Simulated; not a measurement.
# Charge state 0 of Al_Th in ThSiO4 (I4_1/amd)

How does the lattice of ThSiO4 (I4_1/amd) respond to Al_Th at charge 0, and which states lie at the filling edge? The model is a cell of 96 host atoms with 1 Th taken out and 1 Al put in.

Program: an electronic-structure code. Level of theory: plane-wave PAW DFT, PBEsol; relaxation and single points of a defect supercell. Results are calculated unless marked as measured.

## (1) Set-up

The cell holds 96 atoms: 15 Th, 16 Si, 64 O and 1 Al. Cell: a = 11.891 Å, b = 11.891 Å, c = 11.891 Å, α = 106.3°, β = 106.3°, γ = 116.0°. It derives from ThSiO4 (space group I4_1/amd). Nearest the centre at fractional (0.750, 0.750, 0.500): Al85 at 0.00 Å, O79 at 2.36 Å, O95 at 2.36 Å, O90 at 2.36 Å, O82 at 2.36 Å, O56 at 2.45 Å, O48 at 2.45 Å, O89 at 2.45 Å.

Known beforehand: the electronic dielectric constant, (3.70, 3.70, 3.93), and the static one, (13.49, 13.49, 12.00), from a response run on this crystal (DFPT, PBEsol) at that run's own cell.

The cell's shortest repeat is 11.9 Å.

The run is spin-polarised, with the moment locked to 1 μB.

## (2) Geometry, PBEsol

Each atom starts 0.05 Å or so off its site in a random direction: a symmetric start keeps its symmetry, and would miss off-centre moves and Jahn–Teller distortions. Forces are taken at the zone centre alone. The electron count is odd, so at least one spin is unpaired; this run locks the moment at 1 μB.

The input, q0_M1.relax/input.yaml:

```yaml
crystal:
  lattice:
    - [-3.56516472, 3.56516472, 3.15100378]
    - [3.56516472, -3.56516472, 3.15100378]
    - [3.56516472, 3.56516472, -3.15100378]
  atoms:
    - { symbol: Th, position: [0.5, 0.5, 0.0] }
    - { symbol: Th, position: [0.25, 0.75, 0.5] }
    - { symbol: Si, position: [0.0, 0.0, 0.0] }
    - { symbol: Si, position: [0.75, 0.25, 0.5] }
    - { symbol: O, position: [0.166937, 0.344175, 0.177237] }
    - { symbol: O, position: [0.7397, 0.416937, 0.322763] }
    - { symbol: O, position: [0.094175, 0.416937, 0.677237] }
    - { symbol: O, position: [0.166937, 0.9897, 0.822763] }
    - { symbol: O, position: [0.655825, 0.833063, 0.822763] }
    - { symbol: O, position: [0.583063, 0.2603, 0.677237] }
    - { symbol: O, position: [0.583063, 0.905825, 0.322763] }
    - { symbol: O, position: [0.0103, 0.833063, 0.177237] }
  supercell: [2, 2, 2]
  defects: [{ substitution: { at: 84, symbol: Al } }]
basis:
  ecutwfc: 420
  xc_grid: 2
hamiltonian:
  xc: pbesol
  pseudopotentials: { kind: paw, paw: { folder: soft_1 }, xc_functional: pbe }
kpoints:
  mp_grid: { grid: [1, 1, 1] }
magnetization:
  spin_polarized: true
  initial_magnetization: 1
  spin_locking: { lock_magnetization: hard }
scf:
  occupations: { method: fixed }
  max_iter: 100
output:
  forces: true
  charged_corrections:
    epsilon: [3.7, 3.7, 3.93]
    static_epsilon: [13.49, 13.49, 12.0]
    defect_position: [0.75, 0.75, 0.5]
relax:
  f_tol: 0.02
  max_steps: 60
  random_displacement: { amplitude: 0.05, seed: 9351 }
checkpoint:
  write: "../q0_M1.relax.run"
  compress: false
  write_wavefunctions: true
  write_every: 100000
```

Command:

```
dft run input.yaml --threads 8 --pin off --max-ram 17899MiB --backend cpu --events-out ev --progress --plain --runs-dir out
```

Numbers of over 12 decimals in the logs are rounded to 6 here.

The program printed:

```text
[... repeated set-up lines and file paths are left out, and long positions are rounded to six places ...]
Engine: dft, aarch64-unknown-linux-gnu
Pseudopotentials: kind: paw
Pseudopotential: Th, paw, valence charge 12, recommended cutoff 420 eV (normal), soft_1/Th.paw
Pseudopotential: Si, paw, valence charge 4, recommended cutoff 420 eV (normal), soft_1/Si.paw
Pseudopotential: O, paw, valence charge 6, recommended cutoff 420 eV (normal), soft_1/O.paw
Pseudopotential: Al, paw, valence charge 3, recommended cutoff 420 eV (normal), soft_1/Al.paw
Functional definition: PBEsol
  exchange = pbesol_x
  correlation = pbesol_c
Crystal: 96 atoms, lattice volume = 1281.617 Å³
Basis set: ecut = 420 eV, 25017 PW (Γ), exchange–correlation on 160×160×160 points (8 copies of the dense FFT grid, shifted against one another)
Bands: 412, of which v1, the nominal top of the filled ones, is band 316 counted from 1 (315 counted from 0)
Symmetry: 1 space group operations
k-points: 1
Non-local potential: Th, projectors of the file, l = 0: 3, l = 1: 2, l = 2: 2, l = 3: 3
Non-local potential: Si, projectors of the file, l = 0: 2, l = 1: 2, l = 2: 1
Non-local potential: O, projectors of the file, l = 0: 2, l = 1: 2, l = 2: 1
Non-local potential: Al, projectors of the file, l = 0: 2, l = 1: 2, l = 2: 1
PAW form: soft (Blöchl's): semilocal exchange-correlation on the pseudo side does not see the compensation charge
PAW frozen core: Th, regenerated for the run's functional, and the local potential with it (the file was generated under x = pbe(κ = 0.804, μ = 0.219515), c = pbe(β = 0.066725))
PAW frozen core: Si, regenerated for the run's functional, and the local potential with it (the file was generated under x = pbe(κ = 0.804, μ = 0.219515), c = pbe(β = 0.066725))
PAW frozen core: O, regenerated for the run's functional, and the local potential with it (the file was generated under x = pbe(κ = 0.804, μ = 0.219515), c = pbe(β = 0.066725))
PAW frozen core: Al, regenerated for the run's functional, and the local potential with it (the file was generated under x = pbe(κ = 0.804, μ = 0.219515), c = pbe(β = 0.066725))
PAW one-centre angular grid: Th, 590 points (default); XC on 64 Gauss nodes
PAW one-centre angular grid: Si, 110 points (default); XC on 64 Gauss nodes
PAW one-centre angular grid: O, 110 points (default); XC on 64 Gauss nodes
PAW one-centre angular grid: Al, 110 points (default); XC on 64 Gauss nodes
Initial density: superposition of atomic densities (chi_scale 0.1, normalization cell, long waves kept (reshape's long-wave potential 0.33 eV rms))
Starting moments: Σ|m| = 1 μB on 96 of 96 sites
Initial wavefunctions: pseudopotential atomic-orbital guess
Functional: x = pbesol(κ = 0.804, μ = 0.123457), c = pbesol(β = 0.046)
[...]
SCF 2 converged in 13 iterations: F = -242440.710177 eV  dr2 = 2.20e-6
relax step   2: F+E_penalty+E_count = -242440.71017686 eV  Δ(F+E_penalty+E_count) = -1.521e0 eV  max|allowed force component| = 2.322e0 eV/Å  Δτ_max = 0.1999 Å  (13 SCF iters, dr2 threshold 1.00e-4 eV, accepted)
[...]
Step failed. What follows is not a result of the run: it is the report of the last solve that finished, which converged after 13 SCF iterations.
Magnetization: 1.0000 μB (316.0000 up, 315.0000 down)
Absolute magnetization: 1.1699 μB (∫|ρ↑−ρ↓|, with the PAW one-centre terms)
Spin contamination: 0.0007 ħ² per cell (⟨S²⟩ above its minimum at these occupations)
Per-site moments (μB) at R_I (Å): [(-0.000278933, 0.964535), (0.000372952, 0.976620), (-4.734687915294868e-5, 0.660057), [... 93 left out ...]
Free energy (F): -242440.710177 eV
Harris-Foulkes:  -242440.710177 eV  (|F-HF|=3.70e-7)
Internal energy: -242440.710177 eV  (E = F + TS)
E sigma→0 (E₀):  -242440.710177 eV
Fermi energy:    7.393726 (↑ 7.363068, ↓ 7.393726) eV
--- Per-component energies (eV) ---
  E_band       = -913.549146
  E_kinetic    = 14962.258067
  E_local      = -30519.739484  (includes V_loc(G=0)·N_el)
  E_nonlocal   = 5974.378132
  E_hartree    = 10777.366746
  E_xc         = -14409.452545
  E_vxc        = -9344.722690  (∫ρ·V_xc dr)
  E_paw        = -193567.390056  (= ΣΔE_a)
  E_vpaw       = -3540.505714  (= ΣTr[D̂ρ^β])
  E_aug_tail   = 0.050292  (compensation charges beyond the density's cutoff)
  E_ewald      = -35663.020466
  E_core_change = 4.839139  (= ΣΔE_core)
  E_smearing   = -0.000000  (= −TS)
  E_closure    = 0.000000  (closes the sum)
  Σ components = -242440.710177   (vs F -242440.710177, Δ=0.00e0)
--- Forces (eV/Å), atoms counted from 1 ---
  atom   1  Th    -0.22089297     0.52811016     0.83571235
  atom   2  Th    -0.13851341     0.47909427    -1.06005935
  [... 45 atoms left out ...]
  atom  48  O     -0.13029157    -0.18691659    -0.76340991
  [... 7 atoms left out ...]
  atom  56  O      0.90634114    -0.11738375    -0.11356076
  [... 22 atoms left out ...]
  atom  79  O      0.16243417    -0.09359158    -0.12527242
  [... 1 atom left out ...]
  atom  81  O     -0.15078527     1.35322583     0.14532029
  atom  82  O      1.06693278     0.07613033    -0.14056738
  [... 2 atoms left out ...]
  atom  85  Al     0.23592390    -0.22256074    -0.04125175
  [... 1 atom left out ...]
  atom  87  Si    -0.02569825    -0.58432002     0.02080548
  [... 1 atom left out ...]
  atom  89  O     -0.43384376     0.00366078     0.09915587
  atom  90  O      0.14096558    -1.15160365     0.56999648
  [... 4 atoms left out ...]
  atom  95  O     -0.60393933     0.13587076    -0.36724801
  [... 1 atom left out ...]
  max |Σ_I F_I| component: 2.57e-4 eV/Å
--- Band table (eV) ---
  k-point 0 ↑: bands = ["-29.6225", "-29.5581", "-29.5364", "-29.3917", [... 404 left out ...] "13.5225", "13.5481", "13.5909", "13.6292"]
  k-point 0 ↓: bands = ["-29.6228", "-29.5580", "-29.5363", "-29.3915", [... 404 left out ...] "13.5335", "13.5514", "13.5587", "13.5958"]
End of that report.
Error: did not converge after 100 iterations: dr2 = 9.25e-3 (threshold 1.00e-4), under the density mixer `msr1`, which `scf.mixing.algorithm: auto` chose by the deck's other keys (type `scf.mixing.algorithm: msr1` to keep it); [...]
```

It took 1.7 min on 8 threads of Arm Neoverse V2, shared host; peak memory 2.9 GiB.

The run stopped without converging, so none of its numbers is a property of the system.

The program's message: “Error: did not converge after 100 iterations: dr2 = 9.25e-3 (threshold 1.00e-4), under the density mixer `msr1`, which `scf.mixing.algorithm: auto` chose by the deck's other keys (type `scf.mixing.alg …”

## (3) Relaxing the atoms

Random displacements of about 0.05 Å break the site symmetry at the start, so that the relaxation can reach a distorted minimum if there is one. Forces are taken at the zone centre alone. The electron count is odd, so at least one spin is unpaired; this run locks the moment at 1 μB.

The mend: a small smearing, so that levels that cross can share an electron.

q0_M1.relax_smeared/input.yaml, as its differences from q0_M1.relax/input.yaml of step 2:

```diff
@@ -33,3 +33,3 @@
 scf:
-  occupations: { method: fixed }
+  occupations: { method: fermi_dirac, width: 0.01 }
   max_iter: 100
@@ -46,3 +46,3 @@
 checkpoint:
-  write: "../q0_M1.relax.run"
+  write: "../q0_M1.relax_smeared.run"
   compress: false
```

The program printed:

```text
[...]
Crystal: 96 atoms, lattice volume = 1281.617 Å³
Basis set: ecut = 420 eV, 25017 PW (Γ), exchange–correlation on 160×160×160 points (8 copies of the dense FFT grid, shifted against one another)
Bands: 412, of which v1, the nominal top of the filled ones, is band 316 counted from 1 (315 counted from 0)
Symmetry: 1 space group operations
k-points: 1
[...]
Starting moments: Σ|m| = 1 μB on 96 of 96 sites
[...]
SCF iter   1: F=—  HF=-242468.887210 eV  |F-HF|=—  |Δ(HF+E_count)|=         —  Δρ=3.56e-2 (↑3.37e-2 ↓3.56e-2)  dr2=1.10e2  dr2_m=3.26e-1  M=1.000 μB ∫|m|=1.073 μB  β_m=0.30  ethr=3.10e-3  ⟨swp⟩=6.0  Hψ=3240  notcnv=0  defer=18
[...]
SCF iter  19: F=-242439.197350 eV  HF=-242439.197351 eV  |F-HF|=4.05e-7  |Δ(HF+E_count)|=   7.65e-8  Δρ=4.87e-6 (↑1.50e-6 ↓4.87e-6)  dr2=6.13e-7  dr2_m=4.78e-8  M=1.000 μB ∫|m|=1.140 μB  ethr=1.12e-10  ⟨swp⟩=2.0  Hψ=1445  notcnv=0
SCF 1 converged in 19 iterations: F = -242439.197350 eV  dr2 = 6.13e-7
[...]
relax step   1: F+E_penalty+E_count = -242439.19735034 eV  Δ(F+E_penalty+E_count) = +0.000e0 eV  max|allowed force component| = 3.780e0 eV/Å  Δτ_max = 0.0000 Å  (19 SCF iters, dr2 threshold 1.00e-5 eV, accepted)
[... the SCF cycles and remarks between the steps are left out from here to the last step ...]
relax step   2: F+E_penalty+E_count = -242440.81659582 eV  Δ(F+E_penalty+E_count) = -1.619e0 eV  max|allowed force component| = 2.183e0 eV/Å  Δτ_max = 0.1929 Å  (12 SCF iters, dr2 threshold 1.00e-4 eV, accepted)
relax step   3: F+E_penalty+E_count = -242442.47446698 eV  Δ(F+E_penalty+E_count) = -1.658e0 eV  max|allowed force component| = 8.364e-1 eV/Å  Δτ_max = 0.2000 Å  (11 SCF iters, dr2 threshold 1.00e-4 eV, accepted)
relax step   4: F+E_penalty+E_count = -242442.72842242 eV  Δ(F+E_penalty+E_count) = -2.540e-1 eV  max|allowed force component| = 7.261e-1 eV/Å  Δτ_max = 0.0708 Å  (9 SCF iters, dr2 threshold 1.00e-4 eV, accepted)
relax step   5: F+E_penalty+E_count = -242442.89700563 eV  Δ(F+E_penalty+E_count) = -1.686e-1 eV  max|allowed force component| = 3.986e-1 eV/Å  Δτ_max = 0.1729 Å  (10 SCF iters, dr2 threshold 7.74e-5 eV, accepted)
relax step   6: F+E_penalty+E_count = -242443.03206225 eV  Δ(F+E_penalty+E_count) = -1.351e-1 eV  max|allowed force component| = 4.939e-1 eV/Å  Δτ_max = 0.2000 Å  (12 SCF iters, dr2 threshold 4.79e-5 eV, accepted)
relax step   7: F+E_penalty+E_count = -242443.07793879 eV  Δ(F+E_penalty+E_count) = -4.588e-2 eV  max|allowed force component| = 3.072e-1 eV/Å  Δτ_max = 0.0650 Å  (9 SCF iters, dr2 threshold 7.35e-5 eV, accepted)
relax step   8: F+E_penalty+E_count = -242443.09713402 eV  Δ(F+E_penalty+E_count) = -1.920e-2 eV  max|allowed force component| = 2.581e-1 eV/Å  Δτ_max = 0.0397 Å  (9 SCF iters, dr2 threshold 3.65e-5 eV, accepted)
relax step   9: F+E_penalty+E_count = -242443.10276947 eV  Δ(F+E_penalty+E_count) = -5.635e-3 eV  max|allowed force component| = 3.780e-2 eV/Å  Δτ_max = 0.0156 Å  (8 SCF iters, dr2 threshold 2.58e-5 eV, accepted)
relax step  10: F+E_penalty+E_count = -242443.10317903 eV  Δ(F+E_penalty+E_count) = -4.096e-4 eV  max|allowed force component| = 2.324e-2 eV/Å  Δτ_max = 0.0089 Å  (12 SCF iters, accepted)
SCF iter   1: F=—  HF=-242443.101431 eV  |F-HF|=—  |Δ(HF+E_count)|=         —  Δρ=2.12e-4 (↑7.71e-5 ↓2.12e-4)  dr2=8.82e-4  dr2_m=1.21e-4  M=1.000 μB ∫|m|=1.135 μB  β_m=0.30  ethr=2.06e-6  ⟨swp⟩=4.0  Hψ=1838  notcnv=0  defer=174
[...]
SCF iter   9: F=-242443.103313 eV  HF=-242443.103313 eV  |F-HF|=1.43e-9  |Δ(HF+E_count)|=   3.06e-9  Δρ=3.09e-7 (↑1.41e-7 ↓3.09e-7)  dr2=2.38e-9  dr2_m=1.58e-10  M=1.000 μB ∫|m|=1.136 μB  ethr=1.98e-12  ⟨swp⟩=1.0  Hψ=1897  notcnv=0
SCF 11 converged in 9 iterations: F = -242443.103313 eV  dr2 = 2.38e-9
relax step  11: F+E_penalty+E_count = -242443.10331251 eV  Δ(F+E_penalty+E_count) = -1.335e-4 eV  max|allowed force component| = 9.506e-3 eV/Å  Δτ_max = 0.0027 Å  (9 SCF iters, accepted)
NSCF: frozen V_eff on 1 k-points
the band table was solved once a step of the walk had ended and its energy, with any forces and stress, was formed, with the checks that follow a solve (3539 applications of the Hamiltonian). They found nothing against the state; [...]
SCF converged after 9 iterations
Stability checked in part: among states of this total moment the steps that led to this state did not find it unstable. No probe was made; neither looks for a lower state of another moment (fixed_total_moment; see scf.lower_state_search)
Magnetization: 1.0000 μB (316.0000 up, 315.0000 down)
Absolute magnetization: 1.1376 μB (∫|ρ↑−ρ↓|, with the PAW one-centre terms)
[...]
Per-site moments (μB) at R_I (Å): [(-6.69179774802303e-5, 0.966683), (7.676577481173803e-5, 0.967384), (-0.000172997, 0.676763), [... 93 left out ...]
Free energy (F): -242443.103313 eV
[...]
Internal energy: -242443.095149 eV  (E = F + TS)
E sigma→0 (E₀):  -242443.099231 eV
Entropy (-TS):   -0.008164 eV (-0.085 meV/atom)
Fermi energy:    7.366436 (↑ 9.720797, ↓ 7.366119) eV
[...]
--- Forces (eV/Å), atoms counted from 1 ---
  atom   1  Th    -0.00000540     0.00072021    -0.00097736
  atom   2  Th     0.00066919    -0.00002253     0.00068701
  [... 45 atoms left out ...]
  atom  48  O     -0.00021762    -0.00021562    -0.00316659
  [... 7 atoms left out ...]
  atom  56  O      0.00287440    -0.00086240    -0.00459935
  [... 22 atoms left out ...]
  atom  79  O     -0.00019809    -0.00118510    -0.00014872
  [... 1 atom left out ...]
  atom  81  O     -0.00078451    -0.00193659    -0.00562457
  atom  82  O      0.00024742     0.00136564    -0.00177656
  [... 2 atoms left out ...]
  atom  85  Al     0.00071407    -0.00623197    -0.00252163
  [... 1 atom left out ...]
  atom  87  Si    -0.00108866    -0.00101254     0.00950578
  [... 1 atom left out ...]
  atom  89  O     -0.00177204    -0.00084797    -0.00449015
  atom  90  O     -0.00075996    -0.00143925    -0.00052585
  [... 4 atoms left out ...]
  atom  95  O      0.00066446     0.00136594    -0.00060885
  [... 1 atom left out ...]
  max |Σ_I F_I| component: 2.71e-5 eV/Å
--- Band table (eV) ---
[...]
--- Relaxed structure (11 steps of the walk, 11 accepted, 0 SCFs on fresh bases) ---
  F+E_penalty+E_count = -242443.10331251 eV   max|allowed force component| = 9.506e-3 eV/Å
  atoms:
    - { symbol: Th, position: [0.249292, 0.248987, -0.001190] }
    - { symbol: Th, position: [0.132001, 0.378549, 0.253883] }
    [... 45 atoms left out ...]
    - { symbol: O, position: [-0.021618, 0.902792, 0.576019] }
    [... 7 atoms left out ...]
    - { symbol: O, position: [0.579894, 0.488679, 0.412316] }
    [... 22 atoms left out ...]
    - { symbol: O, position: [0.573378, 0.718157, 0.355653] }
    [... 1 atom left out ...]
    - { symbol: O, position: [0.827527, 0.921156, 0.406823] }
    - { symbol: O, position: [0.784350, 0.652370, 0.349769] }
    [... 2 atoms left out ...]
    - { symbol: Al, position: [0.766828, 0.794297, 0.472965] }
    [... 1 atom left out ...]
    - { symbol: Si, position: [0.502701, 0.499634, 0.503525] }
    [... 1 atom left out ...]
    - { symbol: O, position: [0.579899, 0.668034, 0.591662] }
    - { symbol: O, position: [0.872454, 0.706733, 0.666203] }
    [... 4 atoms left out ...]
    - { symbol: O, position: [0.784338, 0.934992, 0.632406] }
    [... 1 atom left out ...]
```

The job ended after 2.7 min (8 threads; peak memory 3.2 GiB; 21 min of CPU time).

Relaxation path:

```csv
step,energy less that of the first step (eV),largest force component (eV/Å)
1,0.0000,3.7801
2,-1.6192,2.1828
3,-3.2771,0.8364
4,-3.5311,0.7261
5,-3.6997,0.3986
6,-3.8347,0.4939
7,-3.8806,0.3072
8,-3.8998,0.2581
9,-3.9054,0.0378
10,-3.9058,0.0232
11,-3.9060,0.0095
```

The atoms that moved most (Å, from the sites as typed, ahead of the random displacement, the mean shift of all atoms taken out):

| atom | dx | dy | dz | length |
| --- | --- | --- | --- | --- |
| Al85 | 0.000 | -0.389 | 0.556 | 0.678 |
| O95 | -0.286 | -0.131 | 0.024 | 0.316 |
| O82 | 0.286 | -0.131 | 0.025 | 0.315 |
| O79 | 0.000 | 0.239 | 0.119 | 0.267 |
| O48 | 0.000 | -0.183 | -0.176 | 0.254 |
| Si28 | 0.000 | 0.241 | 0.069 | 0.251 |
| Si64 | -0.224 | -0.037 | -0.024 | 0.228 |
| Si76 | 0.224 | -0.037 | -0.024 | 0.228 |

The largest force component ends at 0.0095 eV/Å, within the tolerance of 0.02 eV/Å. The energy fell by 3.91 eV, counted from the randomly displaced start.

Neighbours of Al85 at the end:

```
atom  distance (Å)
 O81         1.856
 O79         1.929
 O48         2.007
 O95         2.032
 O82         2.032
Si15         2.623
 O90         2.968
 O56         3.036
 O89         3.036
```

(Continued in part 2 of 2.)

[Logs are printed without paths, hosts, clocks, repeated set-up lines and the standing remarks that a program may print on its own settings, such as how far it seeks lower states.]

[Hosts, paths, dates, database ids (printed as entryN), source tags and the programs' standing remarks are cut or masked in the printed files.]

[A defect's name tells the site on which it was built; relaxed atoms can leave that site.]

[For some hosts the program warned that the k-mesh of the response run may be too coarse for force constants and the static dielectric constant; such warnings are not shown here.]
